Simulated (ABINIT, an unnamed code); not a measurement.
NaI (Fm-3m), treated twice.

The structure is cubic, space group Fm-3m (No. 225). The conventional cell has a = 6.473 Å, b = 6.473 Å, c = 6.473 Å, α = 90.00°, β = 90.00°, γ = 90.00°. Nearest to Na lie 6 I at 3.24 Å. Nearest to I lie 6 Na at 3.24 Å. Farther neighbours and most contacts between anions are not listed.

```xyz
2
Lattice="0.0000 3.2364 3.2364 3.2364 0.0000 3.2364 3.2364 3.2364 0.0000" Properties=species:S:1:pos:R:3 pbc="T T T"
Na    0.0000    0.0000    0.0000
I     3.2364    3.2364    3.2364
```

The cell and positions come from the Crystallography Open Database and are kept as given unless a step says otherwise. Spin-orbit coupling is left out unless a run names it.

The first (ABINIT, G0W0 on PBE, norm-conserving files, 4×4×4 mesh, 70 bands, screening to 114.3 eV, Godby-Needs plasmon pole) moved the gap on the mesh from 3.64 eV to 5.43 eV.

Q: What gap does the second give (unnamed code, G0W0 on PBE, PAW, 4×4×4 mesh, 75 bands, screening to 114.29 eV, contour deformation)?

5.43 eV, that is +0.005 eV from the first. These two treatments agree here; that need not hold for other pole counts or grids.

In the G0W0 run levels were corrected at 1 k point alone, so a gap called «on the mesh» is the least over those, and an edge elsewhere would be missed.

The many-body steps are scalar-relativistic: spin-orbit coupling is not in them.

Wall times in the study that this comes from, which may hold more runs than are used here (PBE, NaI, 2 atoms), on shared hosts:

| program | run | k-mesh | cutoff | bands | empty bands | screening cutoff | frequencies | hardware | wall time |
| --- | --- | --- | --- | --- | --- | --- | --- | --- | --- |
| unnamed code | G0W0 | 4×4×4 | 420 eV | – | 62 | 114.3 eV | contour deformation | 4 threads of Arm Neoverse N1 | 5.3 s |

Each time is that of one step. Some steps read the files of earlier runs, which need not all be listed here.

[Paths, hosts, dates, memory and timing lines, banners, echoed tables and standing remarks are left out of the program output.]

[Logs are printed without paths, hosts, clocks, repeated set-up lines and the standing remarks that a program may print on its own settings, such as how far it seeks lower states.]

[Runs of the session that timed out or met a known fault of the program may be left out.]

[Hosts, paths, dates, database ids (printed as entryN), source tags and the programs' standing remarks are cut or masked in the printed files.]

[G0W0 gaps are taken among the corrected bands and points alone; a level outside them can change the order at an edge.]

[Where the unnamed code stands beside ABINIT at settings called matched, ABINIT's density can come from a denser mesh and the files from another edition; pairs whose starting gaps differed by over 0.03 eV were left out, so agreement reads better than it is.]
